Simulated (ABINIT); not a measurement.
# Quasiparticle gap of NaCoO2 (R-3m) in ABINIT

Wanted: ground state, empty states, screening and self-energy for NaCoO2 (R-3m).

Calculated with ABINIT 10.8.3; PBEsol and many-body steps on it, plane waves.

**1. Set-up**

The structure is trigonal, space group R-3m (No. 166). Conventional cell: a = 2.881 Å, b = 2.881 Å, c = 15.440 Å, α = 90.00°, β = 90.00°, γ = 120.00°. Nearest to Na lie 6 O at 2.30 Å. Co has 6 O at 1.93 Å nearest. Nearest to O lie 3 Co at 1.93 Å and 3 Na at 2.30 Å. Farther neighbours and most contacts between anions are not listed.

The cell and positions are those that the Materials Project relaxed with its own functionals (PBE, PBE+U or r2SCAN), kept fixed.

**2. Ground state**

This step: ABINIT 10.8.3; DFT, PBEsol, plane waves, norm-conserving pseudopotentials.

The ground-state density comes first.

run.abi

```
acell 3*1.0 Angstrom
rprim 
  1.440684582185 0.831779631315 5.146655142004
  -1.440684582185 0.831779631315 5.146655142004
  0.000000000000 -1.663559262711 5.146655141991
ntypat 3
znucl 11 27 8
natom 4
typat 1 2 3 3
xred 
  0.000000000000 0.000000000000 0.000000000000
  0.500000000000 0.500000000000 0.500000000000
  0.230592940000 0.230592940000 0.230592940000
  0.769407060000 0.769407060000 0.769407060000
pp_dirpath "pseudos"
pseudos "Na.upf, Co.upf, O.upf"
ecut 42
ngkpt 8 8 8
nshiftk 1
shiftk 0 0 0
kptopt 1
chksymbreak 0
nband 25
occopt 1
tolvrs 1e-10
nstep 60
prtwf 0
optforces 0
optstress 0
indata_prefix "in"
outdata_prefix "out"
tmpdata_prefix "tmp"
```

Started as:

```console
$ OMP_NUM_THREADS=1 mpirun -n 8 abinit run.abi > log
```

Numbers of over 12 decimals in the logs are rounded to 6 here.

Log:

```text
.Version 10.8.3 of ABINIT. v10.8.2 released Aug 2026.

 Symmetries : space group R-3 m (#166); Bravais hR (rhombohedral)
================================================================================
 Values of the parameters that define the memory need of the present run
     intxc =       0    ionmov =       0      iscf =       7    lmnmax =       6
     lnmax =       6     mgfft =      60  mpssoang =       3    mqgrid =    3001
     natom =       4  nloc_mem =       1    nspden =       1   nspinor =       1
    nsppol =       1      nsym =      12    n1xccc =    2501    ntypat =       3
    occopt =       1   xclevel =       2
-    mband =          25        mffmem =           1         mkmem =           9
       mpw =        3260          nfft =      216000          nkpt =          65
================================================================================
  Rough estimation (10% accuracy) of disk space for files :
================================================================================

--------------------------------------------------------------------------------
------------- Echo of variables that govern the present computation ------------
--------------------------------------------------------------------------------
 -outvars: echo values of preprocessed input variables --------
            acell      1.8897261259E+00  1.8897261259E+00  1.8897261259E+00 Bohr

      chksymbreak           0
             ecut      4.20000000E+01 Hartree
-          fftalg         312

              ixc     -116133
              kpt      0.00000000E+00  0.00000000E+00  0.00000000E+00
                       1.25000000E-01  0.00000000E+00  0.00000000E+00
                       2.50000000E-01  0.00000000E+00  0.00000000E+00
                       3.75000000E-01  0.00000000E+00  0.00000000E+00
                       5.00000000E-01  0.00000000E+00  0.00000000E+00
                       1.25000000E-01  1.25000000E-01  0.00000000E+00
                       2.50000000E-01  1.25000000E-01  0.00000000E+00
                       3.75000000E-01  1.25000000E-01  0.00000000E+00
                       5.00000000E-01  1.25000000E-01  0.00000000E+00
   [... 39 further rows ...]
                       5.00000000E-01  2.50000000E-01  2.50000000E-01
                      -3.75000000E-01  2.50000000E-01  2.50000000E-01
                       outvar_i_n : Printing only first  50 k-points.
         kptrlatt        8    0    0      0    8    0      0    0    8
          kptrlen      4.35599887E+01
P           mkmem           9
            natom           4
            nband          25
            ngfft          60      60      60
             nkpt          65
            nstep          60
             nsym          12
           ntypat           3
              occ      2.000000  2.000000  2.000000  2.000000  2.000000  2.000000
                       2.000000  2.000000  2.000000  2.000000  2.000000  2.000000
                       2.000000  2.000000  2.000000  2.000000  2.000000  2.000000
                       2.000000  0.000000  0.000000  0.000000  0.000000  0.000000
                       0.000000
        optforces           0
        optstress           0
            prtwf           0
            rprim      1.4406845822E+00  8.3177963131E-01  5.1466551420E+00
[...]
spgroup         166

           tolvrs      1.00000000E-10

             xred      0.0000000000E+00  0.0000000000E+00  0.0000000000E+00
[...]
znucl       11.00000   27.00000    8.00000

================================================================================

 chkinp: Checking input parameters for consistency.

================================================================================
== DATASET  1 ==================================================================
-   mpi_nproc: 8, omp_nthreads: 1 (-1 if OMP is not activated)

--- !DatasetInfo
iteration_state: {dtset: 1, }
dimensions: {natom: 4, nkpt: 65, mband: 25, nsppol: 1, nspinor: 1, nspden: 1, mpw: 3260, }
cutoff_energies: {ecut:  42.0, pawecutdg:  -1.0, }
electrons: {nelect:   3.80000000E+01, charge:   0.00000000E+00, occopt:   1.00000000E+00, tsmear:   1.00000000E-02, }

 Real(R)+Recip(G) space primitive vectors, cartesian coordinates (Bohr,Bohr^-1):
 R(1)=  2.7224993  1.5718357  9.7257687  G(1)=  0.1836548  0.1060331  0.0342732
 R(2)= -2.7224993  1.5718357  9.7257687  G(2)= -0.1836548  0.1060331  0.0342732
 R(3)=  0.0000000 -3.1436714  9.7257687  G(3)=  0.0000000 -0.2120663  0.0342732
 Unit cell volume ucvol=  2.4971815E+02 bohr^3
 Angles (23,13,12)=  3.08952845E+01  3.08952845E+01  3.08952845E+01 degrees

 getcut: wavevector=  0.0000  0.0000  0.0000  ngfft=  60  60  60
         ecut(hartree)=     42.000   => boxcut(ratio)=   2.01253

--- Pseudopotential description ------------------------------------------------
- Na Generated using ONCVPSP code by D. R. Hamann
- 11.00000   9.00000  180301                  znucl, zion, pspdat
12 -116133 1 -1 2016                          pspcod,pspxc,lmax,lloc,mmax
     nproj     2     2     0
  pspatm : epsatm=    9.32918808
         --- l  ekb(1:nproj) -->
[...]
pspatm: atomic psp has been read  and splines computed

- Co Generated using ONCVPSP code by D. R. Hamann
- 27.00000  17.00000  180301                  znucl, zion, pspdat
12 -116133 2 -1 1388                          pspcod,pspxc,lmax,lloc,mmax
     nproj     2     2     2
  pspatm : epsatm=   18.79313339
         --- l  ekb(1:nproj) -->
[...]
pspatm: atomic psp has been read  and splines computed

- O Generated using ONCVPSP code by D. R. Hamann
-  8.00000   6.00000  180301                  znucl, zion, pspdat
12 -116133 2 -1 936                           pspcod,pspxc,lmax,lloc,mmax
     nproj     2     2     1
  pspatm : epsatm=    6.22910120
         --- l  ekb(1:nproj) -->
[...]
2   -1.335834
 pspatm: atomic psp has been read  and splines computed

   1.54205991E+03                                ecore*ucvol(ha*bohr**3)
--------------------------------------------------------------------------------

_setup2: Arith. and geom. avg. npw (full set) are    3246.619    3246.600

================================================================================

--- !BeginCycle
iteration_state: {dtset: 1, }
solver: {iscf: 7, nstep: 60, nline: 4, wfoptalg: 0, }
tolerances: {tolvrs: 1.00E-10, }

     iter   Etot(hartree)      deltaE(h)  residm     vres2
 ETOT  1  -230.88798539683    -2.309E+02 3.726E-01 3.517E+03
 ETOT  2  -227.86372892368     3.024E+00 2.847E-02 5.863E+04
 ETOT  3  -231.44750910998    -3.584E+00 2.143E-02 2.422E+02
 ETOT  4  -231.45718250890    -9.673E-03 3.191E-02 2.051E+02
 ETOT  5  -231.46335062044    -6.168E-03 4.303E-03 4.730E+00
 ETOT  6  -231.46361410128    -2.635E-04 2.501E-03 1.811E-01
 ETOT  7  -231.46361131990     2.781E-06 1.970E-03 8.751E-02
 ETOT  8  -231.46362918882    -1.787E-05 1.573E-03 8.756E-03
 ETOT  9  -231.46362962308    -4.343E-07 1.354E-03 1.526E-04
 ETOT 10  -231.46362963152    -8.444E-09 1.619E-03 1.030E-05
 ETOT 11  -231.46362963211    -5.885E-10 5.569E-04 2.771E-07
 ETOT 12  -231.46362963213    -1.586E-11 5.145E-04 4.485E-08
 ETOT 13  -231.46362963212     1.876E-12 2.547E-04 2.920E-09
 ETOT 14  -231.46362963213    -5.031E-12 2.504E-04 4.059E-11

 At SCF step   14       vres2   =  4.06E-11 < tolvrs=  1.00E-10 =>converged.

--- !ResultsGS
iteration_state: {dtset: 1, }
comment   : Summary of ground state results
lattice_vectors:
- [  2.7224993,   1.5718357,   9.7257687, ]
- [ -2.7224993,   1.5718357,   9.7257687, ]
- [  0.0000000,  -3.1436714,   9.7257687, ]
lattice_lengths: [  10.22122,   10.22122,   10.22122, ]
lattice_angles: [ 30.895,  30.895,  30.895, ] # degrees, (23, 13, 12)
lattice_volume:   2.4971815E+02
convergence: {deltae: -5.031E-12, res2:  4.059E-11, residm:  2.504E-04, diffor:  0.000E+00, }
etotal    :  -2.31463630E+02
entropy   :   0.00000000E+00
fermie    :   2.48434132E-01
cartesian_stress_tensor: null
pressure_GPa: null
xred      :
- [  0.0000E+00,   0.0000E+00,   0.0000E+00, Na]
- [  5.0000E-01,   5.0000E-01,   5.0000E-01, Co]
- [  2.3059E-01,   2.3059E-01,   2.3059E-01,  O]
- [  7.6941E-01,   7.6941E-01,   7.6941E-01,  O]
cartesian_forces: null
force_length_stats: {min: null, max: null, mean: null, }

 Integrated electronic density in atomic spheres:
 ------------------------------------------------
 Atom  Sphere_radius  Integrated_density
[...]
4        2.00000          6.23128427
================================================================================

 ----iterations are completed or convergence reached----

 Mean square residual over all n,k,spin=   43.900E-08; max=  25.036E-05
 reduced coordinates (array xred) for    4 atoms
       0.000000000000      0.000000000000      0.000000000000
       0.500000000000      0.500000000000      0.500000000000
       0.230592940000      0.230592940000      0.230592940000
       0.769407060000      0.769407060000      0.769407060000
 rms dE/dt=  0.0000E+00; max dE/dt=  0.0000E+00; dE/dt below (all hartree)
    1       0.000000000000      0.000000000000      0.000000000000
    2       0.000000000000      0.000000000000      0.000000000000
    3       0.000000000000      0.000000000000      0.000000000000
    4       0.000000000000      0.000000000000      0.000000000000

 cartesian coordinates (angstrom) at end:
    1      0.000000     0.000000     0.000000
    2     -0.000000    -4.05e-11     7.719983
    3     -0.000000    -1.868e-11     3.560347
    4      0.000000    -6.232e-11    11.879618
 length scales=  1.889726125908  1.889726125908  1.889726125908 bohr
              =  1.000000000000  1.000000000000  1.000000000000 angstroms
 prteigrs : about to open file out_EIG
 Fermi (or HOMO) energy (hartree) =   0.24843   Average Vxc (hartree)=  -0.44621
 Eigenvalues (hartree) for nkpt=  65  k points:
 kpt#   1, nband= 25, wtk=  0.00195, kpt=  0.0000  0.0000  0.0000 (reduced coord)
  -3.23777   -1.89382   -1.89382   -1.89034   -1.62661   -0.60586   -0.59766   -0.59766
  -0.48797   -0.41578   -0.00593    0.04806    0.04806    0.15266    0.16235    0.16235
   0.20534    0.20534    0.24111    0.31624    0.31624    0.38700    0.53731    0.61455
   0.87919
 prteigrs : prtvol=0 or 1, do not print more k-points.

--- !EnergyTerms
iteration_state     : {dtset: 1, }
comment             : Components of total free energy in Hartree
kinetic             :  1.17608001757406E+02
hartree             :  7.42044392558951E+01
xc                  : -4.28557003701401E+01
Ewald energy        : -1.35462547865735E+02
psp_core            :  6.17520152246808E+00
local_psp           : -2.12204631433492E+02
non_local_psp       : -3.89283924985320E+01
total_energy        : -2.31463629632130E+02
total_energy_eV     : -6.29844622781657E+03
band_energy         : -2.42384084494658E+01

== END DATASET(S) ==============================================================
================================================================================

 -outvars: echo values of variables after computation  --------
           etotal     -2.3146362963E+02
            nband          25
             nkpt          65
          spgroup         166
 [... the other variables as echoed above ...]

 Calculation completed.
```

The job ended after 62 s (8 MPI ranks of Arm Neoverse V2, shared host; peak memory 0.94 GiB).

This step gave:

```yaml
total_energy: -6298.4462 eV
gap: 0.7676 eV
k_of_the_valence_top: 0.5, 0.375, 0.375
k_of_the_conduction_bottom: 0.5, 0.25, 0.25
least_direct_gap: 0.7864 eV
```

The gap is indirect, with the least direct gap 0.019 eV higher.

(Part 1 of 3 ends here.)

[Paths, hosts, dates, memory and timing lines, banners, echoed tables and standing remarks are left out of the program output.]

[Logs are printed without paths, hosts, clocks, repeated set-up lines and the standing remarks that a program may print on its own settings, such as how far it seeks lower states.]

[Runs of the session that timed out or met a known fault of the program may be left out.]

[Hosts, paths, dates, database ids (printed as entryN), source tags and the programs' standing remarks are cut or masked in the printed files.]

[G0W0 gaps are taken among the corrected bands and points alone; a level outside them can change the order at an edge.]

[Where the unnamed code stands beside ABINIT at settings called matched, ABINIT's density can come from a denser mesh and the files from another edition; pairs whose starting gaps differed by over 0.03 eV were left out, so agreement reads better than it is.]
